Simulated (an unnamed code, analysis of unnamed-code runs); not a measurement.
# Preparing SrClF (P4/nmm) as a host crystal, part 2 of 2

Before any defect goes in: SrClF (P4/nmm) at rest, and how it screens a charge.

unnamed code; plane-wave PAW DFT, LDA; relaxation of the host's cell and atoms (the session's first sound run).

So far. Step 3 (Dielectric tensors of the host): The principal values of the electronic dielectric tensor are 3.02, 3.08 and 3.08. The principal values of the static dielectric tensor are 7.61, 7.75 and 7.75.

## Step 6: Defect free supercell relaxed from its symmetric sites

This cell, the one that will hold the defects, is built from the relaxed host. Its coarser k-points can move the atoms a little, so it is relaxed from the symmetric sites, as the reference for the test of stability.

This step: plane-wave PAW DFT, LDA; relaxation of the defect-free supercell from its symmetric sites (unnamed code).

The input, pristine.symmetric/input.yaml:

```yaml
crystal:
  lattice:
    - [-8.0362463837, 8.0362463837, 13.5963902664]
    - [8.0362463837, -8.0362463837, 13.5963902664]
    - [8.0362463837, 8.0362463837, -13.5963902664]
  atoms:
    - { symbol: Sr, position: [0.0745151271, 0.1995151271, 0.375] }
    - { symbol: Sr, position: [0.0745151271, 0.4495151271, 0.125] }
    - { symbol: Sr, position: [0.3245151271, 0.1995151271, 0.125] }
    - { symbol: Sr, position: [0.3245151271, 0.4495151271, 0.375] }
    - { symbol: Sr, position: [0.0504848729, 0.1754848729, 0.125] }
    - { symbol: Sr, position: [0.0504848729, 0.4254848729, 0.375] }
    - { symbol: Sr, position: [0.3004848729, 0.1754848729, 0.375] }
    - { symbol: Sr, position: [0.3004848729, 0.4254848729, 0.125] }
    - { symbol: Cl, position: [0.1609737099, 0.03597371, 0.375] }
    - { symbol: Cl, position: [0.1609737099, 0.28597371, 0.125] }
    - { symbol: Cl, position: [0.41097371, 0.03597371, 0.125] }
    - { symbol: Cl, position: [0.41097371, 0.28597371, 0.375] }
    - { symbol: Cl, position: [0.2140262901, 0.08902629, 0.125] }
    - { symbol: Cl, position: [0.2140262901, 0.33902629, 0.375] }
    - { symbol: Cl, position: [0.46402629, 0.08902629, 0.375] }
    - { symbol: Cl, position: [0.46402629, 0.33902629, 0.125] }
    - { symbol: F, position: [0.125, 0.125, 0.25] }
    - { symbol: F, position: [0.125, 0.375, 0.0] }
    - { symbol: F, position: [0.375, 0.125, 0.0] }
    - { symbol: F, position: [0.375, 0.375, 0.25] }
    - { symbol: F, position: [0.0, 0.0, 0.0] }
    - { symbol: F, position: [0.0, 0.25, 0.25] }
    - { symbol: F, position: [0.25, 0.0, 0.25] }
    - { symbol: F, position: [0.25, 0.25, 0.0] }
    - { symbol: Sr, position: [0.0745151271, 0.1995151271, 0.875] }
    - { symbol: Sr, position: [0.0745151271, 0.4495151271, 0.625] }
    - { symbol: Sr, position: [0.3245151271, 0.1995151271, 0.625] }
    - { symbol: Sr, position: [0.3245151271, 0.4495151271, 0.875] }
    - { symbol: Sr, position: [0.0504848729, 0.1754848729, 0.625] }
    - { symbol: Sr, position: [0.0504848729, 0.4254848729, 0.875] }
[... 156 atom lines left out ...]
    - { symbol: F, position: [0.875, 0.625, 0.5] }
    - { symbol: F, position: [0.875, 0.875, 0.75] }
    - { symbol: F, position: [0.5, 0.5, 0.5] }
    - { symbol: F, position: [0.5, 0.75, 0.75] }
    - { symbol: F, position: [0.75, 0.5, 0.75] }
    - { symbol: F, position: [0.75, 0.75, 0.5] }
basis:
  ecutwfc: 420
  xc_grid: 2
hamiltonian:
  xc: lda
kpoints:
  mp_grid: { grid: [1, 1, 1] }
scf:
  occupations: { method: fermi_dirac, width: 0.01 }
  max_iter: 80
output:
  forces: true
relax:
  f_tol: 0.01
  max_steps: 60
  escape_saddle: false
checkpoint:
  write: "../pristine.symmetric.run"
  compress: false
  write_wavefunctions: false
  write_every: 100000
```

On the command line:

```
$ dft run input.yaml --threads 12 --pin off --max-ram 56524MiB --backend cuda --events-out ev --progress --plain --runs-dir out
```

Output:

```text
[...]
Crystal: 192 atoms, lattice volume = 3512.288 Å³
Basis set: ecut = 420 eV, 68681 PW (Γ), exchange–correlation on 240×240×240 points (8 copies of the dense FFT grid, shifted against one another)
Bands: 960, of which v1, the nominal top of the filled ones, is band 768 counted from 1 (767 counted from 0)
[...]
SCF 1 converged in 7 iterations: F = -338522.221106 eV  dr2 = 2.05e-7
[...]
relax step   1: F+E_penalty+E_count = -338522.22110650 eV  Δ(F+E_penalty+E_count) = +0.000e0 eV  max|allowed force component| = 1.333e-3 eV/Å  Δτ_max = 0.0000 Å  (7 SCF iters, dr2 threshold 2.50e-6 eV [...]
[...]
SCF iter   1: F=—  HF=-338522.221107 eV  |F-HF|=—  |Δ(HF+E_count)|=         —  Δρ=2.68e-6  dr2=2.06e-7  ethr=1.31e-11  ⟨swp⟩=1.0  Hψ=2711  notcnv=0  defer=188
[...]
SCF iter   2: F=-338522.221106 eV  HF=-338522.221106 eV  |F-HF|=1.11e-9  |Δ(HF+E_count)|=   1.06e-8  Δρ=1.30e-6  dr2=6.83e-8  ethr=6.51e-12  ⟨swp⟩=2.0  Hψ=3206  notcnv=0
SCF 2 converged in 2 iterations: F = -338522.221106 eV  dr2 = 6.83e-8
relax step   2: F+E_penalty+E_count = -338522.22110649 eV  Δ(F+E_penalty+E_count) = +7.334e-9 eV  max|allowed force component| = 1.361e-3 eV/Å  Δτ_max = 0.0000 Å  (2 SCF iters, accepted)
SCF converged after 2 iterations
[...]
```

Run time: 3.7 s. Hardware: 1 × NVIDIA GB200 with 12 threads of Arm Neoverse V2, shared host; peak memory 1.7 GiB; 7.7 s of CPU time.

Hardly anything moved in the relaxation; the energy changed by under 0.2 meV an atom.

## Step 7: Defect free supercell relaxed from displaced atoms

This step: plane-wave PAW DFT, LDA; relaxation of the defect-free supercell from random displacements, a test of the host's stability (unnamed code).

pristine.rattled/input.yaml, as its differences from pristine.symmetric/input.yaml of step 6:

```diff
@@ -57,6 +57,6 @@
   f_tol: 0.01
-  max_steps: 60
-  escape_saddle: false
+  max_steps: 120
+  random_displacement: { amplitude: 0.08, seed: 57 }
 checkpoint:
-  write: "../pristine.symmetric.run"
+  write: "../pristine.rattled.run"
   compress: false
```

Output:

```text
[...]
Crystal: 192 atoms, lattice volume = 3512.288 Å³
Basis set: ecut = 420 eV, 68681 PW (Γ), exchange–correlation on 240×240×240 points (8 copies of the dense FFT grid, shifted against one another)
Bands: 960, of which v1, the nominal top of the filled ones, is band 768 counted from 1 (767 counted from 0)
[...]
k-points: 1
[...]
SCF 1 converged in 7 iterations: F = -338519.066343 eV  dr2 = 2.28e-6
[...]
relax step   1: F+E_penalty+E_count = -338519.06634293 eV  Δ(F+E_penalty+E_count) = +0.000e0 eV  max|allowed force component| = 8.345e-1 eV/Å  Δτ_max = 0.0000 Å  (7 SCF iters, dr2 threshold 2.50e-6 eV [...]
[...]
SCF iter   2: F=—  HF=-338521.487058 eV  |F-HF|=—  |Δ(HF+E_count)|=    3.28e0  Δρ=7.25e-3  dr2=1.82e0  ethr=6.44e-4  ⟨swp⟩=4.0  Hψ=2021  notcnv=0  defer=61
[...]
SCF iter   7: F=-338520.771769 eV  HF=-338520.771783 eV  |F-HF|=1.39e-5  |Δ(HF+E_count)|=   1.11e-5  Δρ=2.89e-5  dr2=1.74e-5  ethr=2.83e-9  ⟨swp⟩=4.0  Hψ=2746  notcnv=0
[...]
SCF 5 converged in 6 iterations: F = -338522.221098 eV  dr2 = 3.73e-8
[...]
relax step   5: F+E_penalty+E_count = -338522.22109842 eV  Δ(F+E_penalty+E_count) = -2.443e-3 eV  max|allowed force component| = 1.474e-3 eV/Å  Δτ_max = 0.0071 Å  (6 SCF iters, accepted)
SCF converged after 6 iterations
[...]
```

Run time: 7.6 s. Hardware: 1 × NVIDIA GB200 with 12 threads; peak memory 1.7 GiB.

Step by step:

```csv
step,energy less that of the first step (eV),largest force component (eV/Å)
1,0.0000,0.8345
2,-1.7054,0.9080
3,-3.1523,0.0249
4,-3.1523,0.0242
5,-3.1548,0.0015
```

The relaxation ends 16 meV an atom lower than the displaced start, with a largest force component of 0.0015 eV/Å.

## Step 8: Summary of results

| Property | Result |
| --- | --- |
| primitive cell vectors, lengths | 4.018, 4.018, 6.798 Å |
| electronic dielectric constant | principal values (3.02, 3.08, 3.08) |
| static dielectric constant | principal values (7.61, 7.75, 7.75) |
| gap on the k-mesh of the response run (PBEsol) | 5.66 eV |
| supercell relaxed in its symmetry less the displaced and relaxed one | 0.000 eV |
| energy an atom at the zone centre alone less that on the dense mesh | 0.000 eV |

What this shows: Step 7: The energy fell by 3.155 eV from the randomly displaced start; the atoms end within 0.005 Å of the sites as typed, once the mean shift is taken out. The displaced cell ends within 0.01 eV of the symmetric one relaxed in its symmetry, so no lower structure shows in this supercell. The k-mesh can miss the band edges, so this gap is an upper bound at this level. All at zero temperature.

[Logs are printed without paths, hosts, clocks, repeated set-up lines and the standing remarks that a program may print on its own settings, such as how far it seeks lower states.]

[Hosts, paths, dates, database ids (printed as entryN), source tags and the programs' standing remarks are cut or masked in the printed files.]

[Runs of the host that timed out are not shown.]

[For some hosts the program warned that the k-mesh of the response run may be too coarse for force constants and the static dielectric constant; such warnings are not always shown.]
